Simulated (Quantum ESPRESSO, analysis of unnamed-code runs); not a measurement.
## Vibrations at Be_Ga in GaP (F-43m) from displaced atoms (Quantum ESPRESSO)

The cell holds 54 atoms: 26 Ga, 27 P and 1 Be. Its edges and angles: a = 11.657 Å, b = 11.657 Å, c = 11.657 Å, α = 60.0°, β = 60.0°, γ = 60.0°. It derives from GaP. Nearest the centre at fractional (0.667, 0.333, 0.667): Be47 at 0.01 Å, P28 at 2.23 Å, P24 at 2.23 Å, P40 at 2.24 Å, P22 at 2.24 Å, Ga43 at 3.83 Å, Ga35 at 3.83 Å, Ga53 at 3.83 Å. The cell carries charge −1.

- method: Quantum ESPRESSO plane-wave DFT, PBE, GBRV 1.5 PBE potentials; relaxation of all atoms of a defect supercell at fixed charge in a uniform background (and 2 further levels or steps)
- program: Quantum ESPRESSO 7.5 and analysis of the unnamed code runs 0.2.0
- settings of one run: cutoff 612.256 eV, 325 bands, valence Be: 4.0, Ga: 19.0, P: 5.0 e, potential kinds Be: us, Ga: us, P: us
- cost: 31 runs, 79 min in all on 4 MPI ranks of Arm Neoverse V1, shared host (the runs of this entry)
- notes: The cell carries charge −1 in a uniform background. Limits: harmonic modes at zero temperature, one cell at the zone centre, and PBE’s own bond lengths, which move frequencies by a few per cent; hydrogen in a bridge or a short hydrogen bond is strongly anharmonic, and modes on the outer displaced atoms depend on the cut.
- atoms displaced: 5
- highest modes: 494 (3 modes), 320 (2 modes), 318 (3 modes), 312 cm⁻¹
- highest mode lies on: Be47, share 0.85

The highest mode lies at 494 cm⁻¹, with a share of 0.85 on Be47. In the relaxed cell the nearest neighbours of Be47 are P40 at 2.24 Å, P24 at 2.24 Å and P22 at 2.24 Å.

[Hosts, paths, dates, database ids (printed as entryN), source tags and the programs' standing remarks are cut or masked in the printed files.]
